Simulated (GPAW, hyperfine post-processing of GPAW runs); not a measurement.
# Reading the 7Li spectrum of LiMnF4

Calculated values: DFT, revPBE+U, plane-wave PAW, GPAW setups, collinear spin, scalar-relativistic (GPAW), contact and point-dipole shifts scaled to 320 K with Θ = 0 K (a pure Curie law); spin-only moments, above the ordering temperature.

```xyz
12
Lattice="0.0000 0.0000 6.2136 3.1157 -3.2537 0.0000 3.1157 3.2537 0.0000" Properties=species:S:1:pos:R:3 pbc="T T T"
Mn    3.1157    0.0000    1.5534
Mn    3.1157    0.0000    4.6602
F     4.9564    0.0000    1.5535
F     4.9564    0.0000    4.6601
F     1.2751    0.0000    1.5535
F     1.2751    0.0000    4.6601
F     3.1157    1.2949    0.0000
F     3.1157    1.2948    3.1068
F     3.1157   -1.2949    0.0000
F     3.1157   -1.2948    3.1068
Li    0.0000    0.0000    0.0000
Li    0.0000    0.0000    3.1068
```

7Li MAS at 7.05 T (116.7 MHz), 62.5 kHz, 320 K; contact and dipolar shift alone, no orbital or quadrupolar part; lines under 1.5 % of the strongest are left out. NMR lines, with heights relative to the strongest:

| position (ppm) | intensity |
| --- | --- |
| -801.4 | 4.2 |
| -265.6 | 14 |
| 270.1 | 100 |
| 805.8 | 19 |
| 1341.5 | 1.8 |

**Question.** Which lines are isotropic ones rather than spinning sidebands, and which Li atoms give them?

Sidebands are spaced by 536 ppm (the spinning rate over the resonance of 116.7 MHz). An isotropic line need not be the tallest: it is the area-weighted centre of its own family of sidebands, and the one that stays put when the rate is changed. Isotropic shifts: 270 ppm for atom 11 and the 1 atom equivalent to it (8 Mn through links of 129° (8)), reduced anisotropy -780 ppm.

Measured cost: 58 s on 4 MPI ranks of Arm Neoverse V1, shared host (GPAW, SCF, revPBE+U, spin-polarised, LiMnF4, 12 atoms, k-mesh 3×4×4, cutoff 500 eV).

[Logs are printed without paths, hosts, clocks, repeated set-up lines and the standing remarks that a program may print on its own settings, such as how far it seeks lower states.]

[Hosts, paths, dates, database ids (printed as entryN), source tags and the programs' standing remarks are cut or masked in the printed files.]
